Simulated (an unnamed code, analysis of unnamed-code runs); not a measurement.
## A hop of Li in Li5SbO5 (C2/m), charge 0

Wanted: path and barrier of a jump of Li in Li5SbO5 (C2/m) at charge 0. The case: V_Li hop (2.6 Å), in a cell of 88 host atoms with 1 Li taken out.

Calculated with the unnamed code; plane-wave PAW DFT, PBEsol; nudged elastic band between two relaxed defect structures.

## Step 1: The starting structure

The cell holds 87 atoms: 39 Li, 8 Sb and 40 O. Cell: a = 10.478 Å, b = 10.478 Å, c = 11.601 Å, α = 107.4°, β = 107.4°, γ = 45.2°. It derives from Li5SbO5 (space group C2/m). Nearest the centre at fractional (0.750, 0.500, 0.500): Li47 at 1.31 Å, O73 at 1.55 Å, O66 at 1.55 Å, Li60 at 2.36 Å, Li67 at 2.37 Å, O86 at 2.51 Å, O53 at 2.51 Å, O63 at 2.62 Å.

The cell's shortest repeat is 8.1 Å.

## Step 2: Relaxation of the start point, charge 0

A barrier is counted from a minimum, so both ends are relaxed first. Small random displacements break the symmetry of the ideal sites, so that the defect can distort if it gains by it. The cell holds an odd number of electrons, so the run is spin-polarised with the moment held at 1 μB.

The input, q0_M1.start/input.yaml:

```yaml
crystal:
  lattice:
    - [9.67252122, -4.02857645, -0.00426987]
    - [9.67252122, 4.02857645, -0.00426987]
    - [-3.76185088, 0.0, 10.97365054]
  atoms:
    - { symbol: Li, position: [0.14416166, 0.14416166, 0.3285463] }
    - { symbol: Li, position: [0.0, 0.0, 0.25] }
    - { symbol: Li, position: [0.34427385, 0.34427385, 0.43001393] }
    - { symbol: Li, position: [0.15572615, 0.15572615, 0.06998607] }
    - { symbol: Li, position: [0.35583834, 0.35583834, 0.1714537] }
    - { symbol: Sb, position: [0.0, 0.0, 0.0] }
    - { symbol: O, position: [0.07251339, 0.07251339, 0.41288108] }
    - { symbol: O, position: [0.25, 0.25, 0.0] }
    - { symbol: O, position: [0.42104472, 0.42104472, 0.34073075] }
    - { symbol: O, position: [0.07895528, 0.07895528, 0.15926925] }
    - { symbol: O, position: [0.42748661, 0.42748661, 0.08711892] }
    - { symbol: Li, position: [0.14416166, 0.14416166, 0.8285463] }
    - { symbol: Li, position: [0.0, 0.0, 0.75] }
    - { symbol: Li, position: [0.34427385, 0.34427385, 0.93001393] }
    - { symbol: Li, position: [0.15572615, 0.15572615, 0.56998607] }
    - { symbol: Li, position: [0.35583834, 0.35583834, 0.6714537] }
    - { symbol: Sb, position: [0.0, 0.0, 0.5] }
    - { symbol: O, position: [0.07251339, 0.07251339, 0.91288108] }
    - { symbol: O, position: [0.25, 0.25, 0.5] }
    - { symbol: O, position: [0.42104472, 0.42104472, 0.84073075] }
    - { symbol: O, position: [0.07895528, 0.07895528, 0.65926925] }
    - { symbol: O, position: [0.42748661, 0.42748661, 0.58711892] }
    - { symbol: Li, position: [0.14416166, 0.64416166, 0.3285463] }
    - { symbol: Li, position: [0.0, 0.5, 0.25] }
    - { symbol: Li, position: [0.34427385, 0.84427385, 0.43001393] }
    - { symbol: Li, position: [0.15572615, 0.65572615, 0.06998607] }
    - { symbol: Li, position: [0.35583834, 0.85583834, 0.1714537] }
    - { symbol: Sb, position: [0.0, 0.5, 0.0] }
    - { symbol: O, position: [0.07251339, 0.57251339, 0.41288108] }
    - { symbol: O, position: [0.25, 0.75, 0.0] }
    - { symbol: O, position: [0.42104472, 0.92104472, 0.34073075] }
    - { symbol: O, position: [0.07895528, 0.57895528, 0.15926925] }
    - { symbol: O, position: [0.42748661, 0.92748661, 0.08711892] }
    - { symbol: Li, position: [0.14416166, 0.64416166, 0.8285463] }
    - { symbol: Li, position: [0.0, 0.5, 0.75] }
    - { symbol: Li, position: [0.34427385, 0.84427385, 0.93001393] }
    - { symbol: Li, position: [0.15572615, 0.65572615, 0.56998607] }
    - { symbol: Li, position: [0.35583834, 0.85583834, 0.6714537] }
    - { symbol: Sb, position: [0.0, 0.5, 0.5] }
    - { symbol: O, position: [0.07251339, 0.57251339, 0.91288108] }
    - { symbol: O, position: [0.25, 0.75, 0.5] }
    - { symbol: O, position: [0.42104472, 0.92104472, 0.84073075] }
    - { symbol: O, position: [0.07895528, 0.57895528, 0.65926925] }
    - { symbol: O, position: [0.42748661, 0.92748661, 0.58711892] }
    - { symbol: Li, position: [0.64416166, 0.14416166, 0.3285463] }
    - { symbol: Li, position: [0.5, 0.0, 0.25] }
    - { symbol: Li, position: [0.84427385, 0.34427385, 0.43001393] }
    - { symbol: Li, position: [0.65572615, 0.15572615, 0.06998607] }
    - { symbol: Li, position: [0.85583834, 0.35583834, 0.1714537] }
    - { symbol: Sb, position: [0.5, 0.0, 0.0] }
    - { symbol: O, position: [0.57251339, 0.07251339, 0.41288108] }
    - { symbol: O, position: [0.75, 0.25, 0.0] }
    - { symbol: O, position: [0.92104472, 0.42104472, 0.34073075] }
    - { symbol: O, position: [0.57895528, 0.07895528, 0.15926925] }
    - { symbol: O, position: [0.92748661, 0.42748661, 0.08711892] }
    - { symbol: Li, position: [0.64416166, 0.14416166, 0.8285463] }
    - { symbol: Li, position: [0.5, 0.0, 0.75] }
    - { symbol: Li, position: [0.84427385, 0.34427385, 0.93001393] }
    - { symbol: Li, position: [0.65572615, 0.15572615, 0.56998607] }
    - { symbol: Li, position: [0.85583834, 0.35583834, 0.6714537] }
    - { symbol: Sb, position: [0.5, 0.0, 0.5] }
    - { symbol: O, position: [0.57251339, 0.07251339, 0.91288108] }
    - { symbol: O, position: [0.75, 0.25, 0.5] }
    - { symbol: O, position: [0.92104472, 0.42104472, 0.84073075] }
    - { symbol: O, position: [0.57895528, 0.07895528, 0.65926925] }
    - { symbol: O, position: [0.92748661, 0.42748661, 0.58711892] }
    - { symbol: Li, position: [0.64416166, 0.64416166, 0.3285463] }
    - { symbol: Li, position: [0.5, 0.5, 0.25] }
    - { symbol: Li, position: [0.84427385, 0.84427385, 0.43001393] }
    - { symbol: Li, position: [0.65572615, 0.65572615, 0.06998607] }
    - { symbol: Li, position: [0.85583834, 0.85583834, 0.1714537] }
    - { symbol: Sb, position: [0.5, 0.5, 0.0] }
    - { symbol: O, position: [0.57251339, 0.57251339, 0.41288108] }
    - { symbol: O, position: [0.75, 0.75, 0.0] }
    - { symbol: O, position: [0.92104472, 0.92104472, 0.34073075] }
    - { symbol: O, position: [0.57895528, 0.57895528, 0.15926925] }
    - { symbol: O, position: [0.92748661, 0.92748661, 0.08711892] }
    - { symbol: Li, position: [0.64416166, 0.64416166, 0.8285463] }
    - { symbol: Li, position: [0.5, 0.5, 0.75] }
    - { symbol: Li, position: [0.84427385, 0.84427385, 0.93001393] }
    - { symbol: Li, position: [0.85583834, 0.85583834, 0.6714537] }
    - { symbol: Sb, position: [0.5, 0.5, 0.5] }
    - { symbol: O, position: [0.57251339, 0.57251339, 0.91288108] }
    - { symbol: O, position: [0.75, 0.75, 0.5] }
    - { symbol: O, position: [0.92104472, 0.92104472, 0.84073075] }
    - { symbol: O, position: [0.57895528, 0.57895528, 0.65926925] }
    - { symbol: O, position: [0.92748661, 0.92748661, 0.58711892] }
basis:
  ecutwfc: 420
  xc_grid: 2
hamiltonian:
  xc: pbesol
kpoints:
  mp_grid: { grid: [1, 1, 1], shift: [0.25, 0.25, 0.25] }
magnetization:
  spin_polarized: true
  initial_magnetization: 1
  spin_locking: { lock_magnetization: hard }
scf:
  occupations: { method: fixed }
  max_iter: 100
output:
  forces: true
relax:
  f_tol: 0.02
  max_steps: 70
  random_displacement: { amplitude: 0.03, seed: 3977 }
```

Launch:

```
$ dft run input.yaml --threads 32 --pin off --max-ram 84787MiB --backend cuda --events-out ev --progress --plain --runs-dir out --max-vram 78GiB
```

What it wrote:

```text
[...]
Engine: dft, aarch64-unknown-linux-gnu
[...]
Pseudopotential: Li, paw, valence charge 3, recommended cutoff 420 eV (normal), Li.paw
Pseudopotential: Sb, paw, valence charge 15, recommended cutoff 420 eV (normal), Sb.paw
Pseudopotential: O, paw, valence charge 6, recommended cutoff 420 eV (normal), O.paw
Functional definition: PBEsol
[...]
Crystal: 87 atoms, lattice volume = 855.080 Å³
Basis set: ecut = 420 eV, 16739 PW (Γ), exchange–correlation on 144×144×160 points (8 copies of the dense FFT grid, shifted against one another)
Bands: 326, of which v1, the nominal top of the filled ones, is band 239 counted from 1 (238 counted from 0)
[...]
k-points: 1
[...]
spin=Collinear: Resta preconditioning applied to the charge; magnetization (m = ρ↑ − ρ↓) channel mixes plain (no charge-response kernel on spin).
SCF iter   2: F=—  HF=-81683.607119 eV  |F-HF|=—  |Δ(HF+E_count)|=    1.11e1  Δρ=3.09e-2 (↑2.51e-2 ↓3.09e-2)  dr2=2.55e1  dr2_m=5.52e-1  M=1.000 μB ∫|m|=1.065 μB  β_m=0.43  ethr=3.10e-3  ⟨swp⟩=2.0  Hψ [...]
[...]
SCF iter  17: F=-81676.836128 eV  HF=-81676.836128 eV  |F-HF|=8.29e-8  |Δ(HF+E_count)|=   6.46e-7  Δρ=5.65e-6 (↑3.32e-6 ↓5.65e-6)  dr2=7.49e-7  dr2_m=3.84e-8  M=1.000 μB ∫|m|=1.132 μB  ethr=1.48e-9  ⟨ [...]
SCF 1 converged in 17 iterations: F = -81676.836128 eV  dr2 = 7.49e-7
[...]
relax step   1: F+E_penalty+E_count = -81676.83612777 eV  Δ(F+E_penalty+E_count) = +0.000e0 eV  max|allowed force component| = 1.379e0 eV/Å  Δτ_max = 0.0000 Å  (17 SCF iters, dr2 threshold 1.00e-5 eV, [...]
[...]
SCF iter   1: F=—  HF=-81677.493728 eV  |F-HF|=—  |Δ(HF+E_count)|=         —  Δρ=4.95e-3 (↑3.71e-3 ↓4.95e-3)  dr2=3.16e-1  dr2_m=2.81e-2  M=1.000 μB ∫|m|=1.137 μB  β_m=0.30  ethr=6.46e-5  ⟨swp⟩=2.0  H [...]
[...]
SCF 9 converged in 12 iterations: F = -81677.657616 eV  dr2 = 2.49e-9
[...]
SCF converged after 12 iterations
[...]
```

It took 11 s on 1 × NVIDIA GB200 with 32 threads of Arm Neoverse V2, shared host; peak memory 1.5 GiB.

Step by step:

```csv
step,energy less that of the first step (eV),largest force component (eV/Å)
1,0.0000,1.3788
2,-0.6182,0.4473
3,-0.6322,0.2919
4,-0.8037,0.1956
5,-0.8124,0.0756
6,-0.8183,0.0214
7,-0.8144,0.0905
8,-0.8212,0.0241
9,-0.8215,0.0139
```

Relaxation step 7 was tried and not accepted.

The atoms that moved most (Å, from the sites as typed, ahead of the random displacement, the mean shift of all atoms taken out):

```csv
atom,dx,dy,dz,length
O41,0.041,-0.002,0.177,0.182
O63,-0.035,0.002,-0.175,0.179
O84,0.178,0.001,0.008,0.178
O52,0.010,0.001,0.169,0.169
O30,-0.026,-0.002,-0.165,0.167
O44,0.026,0.159,0.014,0.161
O19,0.109,0.004,-0.118,0.160
O86,-0.117,-0.091,0.051,0.157
```

Neighbours of Li47 at the end:

```csv
atom,distance (Å)
O66,2.004
O73,2.048
O53,2.065
O7,2.152
O63,2.197
Li67,2.604
Li15,2.643
Li60,2.702
Li1,2.719
```

Numbers from this step:

| Property | Result |
| --- | --- |
| free energy | -81677.6576 eV |
| total moment | 1 μB |
| integral of the absolute spin density | 1.138 μB |
| spin contamination | 0.001080 |
| r.m.s. move of the farther half of the atoms | 0.05820 Å |
| largest move from the ideal geometry of this structure, a common shift of the far atoms taken out | 0.1879 Å |

The relaxation gained 0.821 eV and ended with a largest force component of 0.014 eV/Å.

## Step 3: Relaxation of the end point, charge 0

The end point is relaxed in the same cell and settings, so that the two energies compare. Atoms more than 3.2 Å from the middle of the hop start where the first relaxation left them, the nearer ones on or close to their ideal places, with small random displacements.

The input, q0_M1.end/input.yaml:

```yaml
crystal:
  lattice:
    - [9.67252122, -4.02857645, -0.00426987]
    - [9.67252122, 4.02857645, -0.00426987]
    - [-3.76185088, 0.0, 10.97365054]
  atoms:
    - { symbol: Li, position: [0.14447419, 0.1440661, 0.33065476] }
    - { symbol: Li, position: [0.00583742, -0.00486194, 0.25039669] }
[... 12 atom lines left out ...]
    - { symbol: Li, position: [0.15572615, 0.15572615, 0.56998607] }
[... 23 atom lines left out ...]
    - { symbol: Sb, position: [0.0, 0.5, 0.5] }
[... 7 atom lines left out ...]
    - { symbol: Li, position: [0.65551, 0.65551, 0.570323] }
[... 5 atom lines left out ...]
    - { symbol: O, position: [0.92104472, 0.42104472, 0.34073075] }
[... 6 atom lines left out ...]
    - { symbol: Li, position: [0.85583834, 0.35583834, 0.6714537] }
[... 2 atom lines left out ...]
    - { symbol: O, position: [0.75, 0.25, 0.5] }
[... 2 atom lines left out ...]
    - { symbol: O, position: [0.92748661, 0.42748661, 0.58711892] }
    - { symbol: Li, position: [0.64416166, 0.64416166, 0.3285463] }
[... 5 atom lines left out ...]
    - { symbol: O, position: [0.57251339, 0.57251339, 0.41288108] }
[... 8 atom lines left out ...]
    - { symbol: Sb, position: [0.5, 0.5, 0.5] }
[... 1 atom line left out ...]
    - { symbol: O, position: [0.75, 0.75, 0.5] }
[... 1 atom line left out ...]
    - { symbol: O, position: [0.57895528, 0.57895528, 0.65926925] }
    - { symbol: O, position: [0.92488945, 0.93140069, 0.58748255] }
basis:
  ecutwfc: 420
  xc_grid: 2
hamiltonian:
  xc: pbesol
kpoints:
  mp_grid: { grid: [1, 1, 1], shift: [0.25, 0.25, 0.25] }
magnetization:
  spin_polarized: true
  initial_magnetization: 1
  spin_locking: { lock_magnetization: hard }
scf:
  occupations: { method: fixed }
  max_iter: 100
output:
  forces: true
relax:
  f_tol: 0.02
  max_steps: 70
  random_displacement: { amplitude: 0.01, seed: 3977 }
```

What it wrote:

```text
[...]
Crystal: 87 atoms, lattice volume = 855.080 Å³
Basis set: ecut = 420 eV, 16739 PW (Γ), exchange–correlation on 144×144×160 points (8 copies of the dense FFT grid, shifted against one another)
Bands: 326, of which v1, the nominal top of the filled ones, is band 239 counted from 1 (238 counted from 0)
[...]
k-points: 1
[...]
SCF iter  18: F=-81677.052714 eV  HF=-81677.052715 eV  |F-HF|=1.87e-7  |Δ(HF+E_count)|=   9.94e-8  Δρ=4.57e-6 (↑1.20e-6 ↓4.57e-6)  dr2=3.14e-7  dr2_m=3.44e-8  M=1.000 μB ∫|m|=1.135 μB  ethr=1.17e-10   [...]
SCF 1 converged in 18 iterations: F = -81677.052714 eV  dr2 = 3.14e-7
[...]
relax step   1: F+E_penalty+E_count = -81677.05271444 eV  Δ(F+E_penalty+E_count) = +0.000e0 eV  max|allowed force component| = 9.647e-1 eV/Å  Δτ_max = 0.0000 Å  (18 SCF iters, dr2 threshold 1.00e-5 eV [...]
[...]
SCF 6 converged in 9 iterations: F = -81677.652795 eV  dr2 = 3.62e-7
[...]
SCF 7 converged in 10 iterations: F = -81677.653712 eV  dr2 = 8.71e-9
[...]
SCF 8 converged in 9 iterations: F = -81677.653863 eV  dr2 = 1.27e-8
[...]
SCF converged after 9 iterations
[...]
```

Elapsed: 8.2 s, on 1 × NVIDIA GB200 with 32 threads; peak memory 1.4 GiB.

The steps of the relaxation:

```csv
step,energy less that of the first step (eV),largest force component (eV/Å)
1,0.0000,0.9647
2,-0.4195,0.3761
3,-0.5245,0.3974
4,-0.5937,0.1519
5,-0.5962,0.1821
6,-0.6001,0.0620
7,-0.6010,0.0264
8,-0.6011,0.0038
```

The atoms that moved most (Å, from the sites as typed, ahead of the random displacement):

```csv
atom,dx,dy,dz,length
O63,-0.187,0.000,-0.047,0.193
O73,-0.024,0.155,-0.004,0.157
O84,0.025,-0.002,0.144,0.146
O53,0.105,0.071,-0.056,0.139
O19,-0.135,0.000,-0.024,0.137
O41,-0.134,0.001,-0.020,0.135
O44,-0.022,-0.133,-0.005,0.134
O7,-0.021,-0.132,-0.004,0.134
```

Neighbours of Li47 at the end:

```csv
atom,distance (Å)
O73,1.995
O66,2.046
O86,2.070
O44,2.151
O84,2.195
Li60,2.600
Li25,2.639
Li67,2.691
Li38,2.724
```

Numbers from this step:

* free energy: -81677.6539 eV
* total moment: 1 μB
* integral of the absolute spin density: 1.138 μB
* spin contamination: 0.001095
* r.m.s. move of the farther half of the atoms: 0.04580 Å
* largest move from the ideal geometry of this structure, a common shift of the far atoms taken out: 0.1959 Å

The relaxation gained 0.601 eV and ended with a largest force component of 0.0038 eV/Å. The end lies 0.004 eV above the start.

(Continued in part 2 of 3.)

[Logs are printed without paths, hosts, clocks, repeated set-up lines and the standing remarks that a program may print on its own settings, such as how far it seeks lower states.]

[Hosts, paths, dates, database ids (printed as entryN), source tags and the programs' standing remarks are cut or masked in the printed files.]
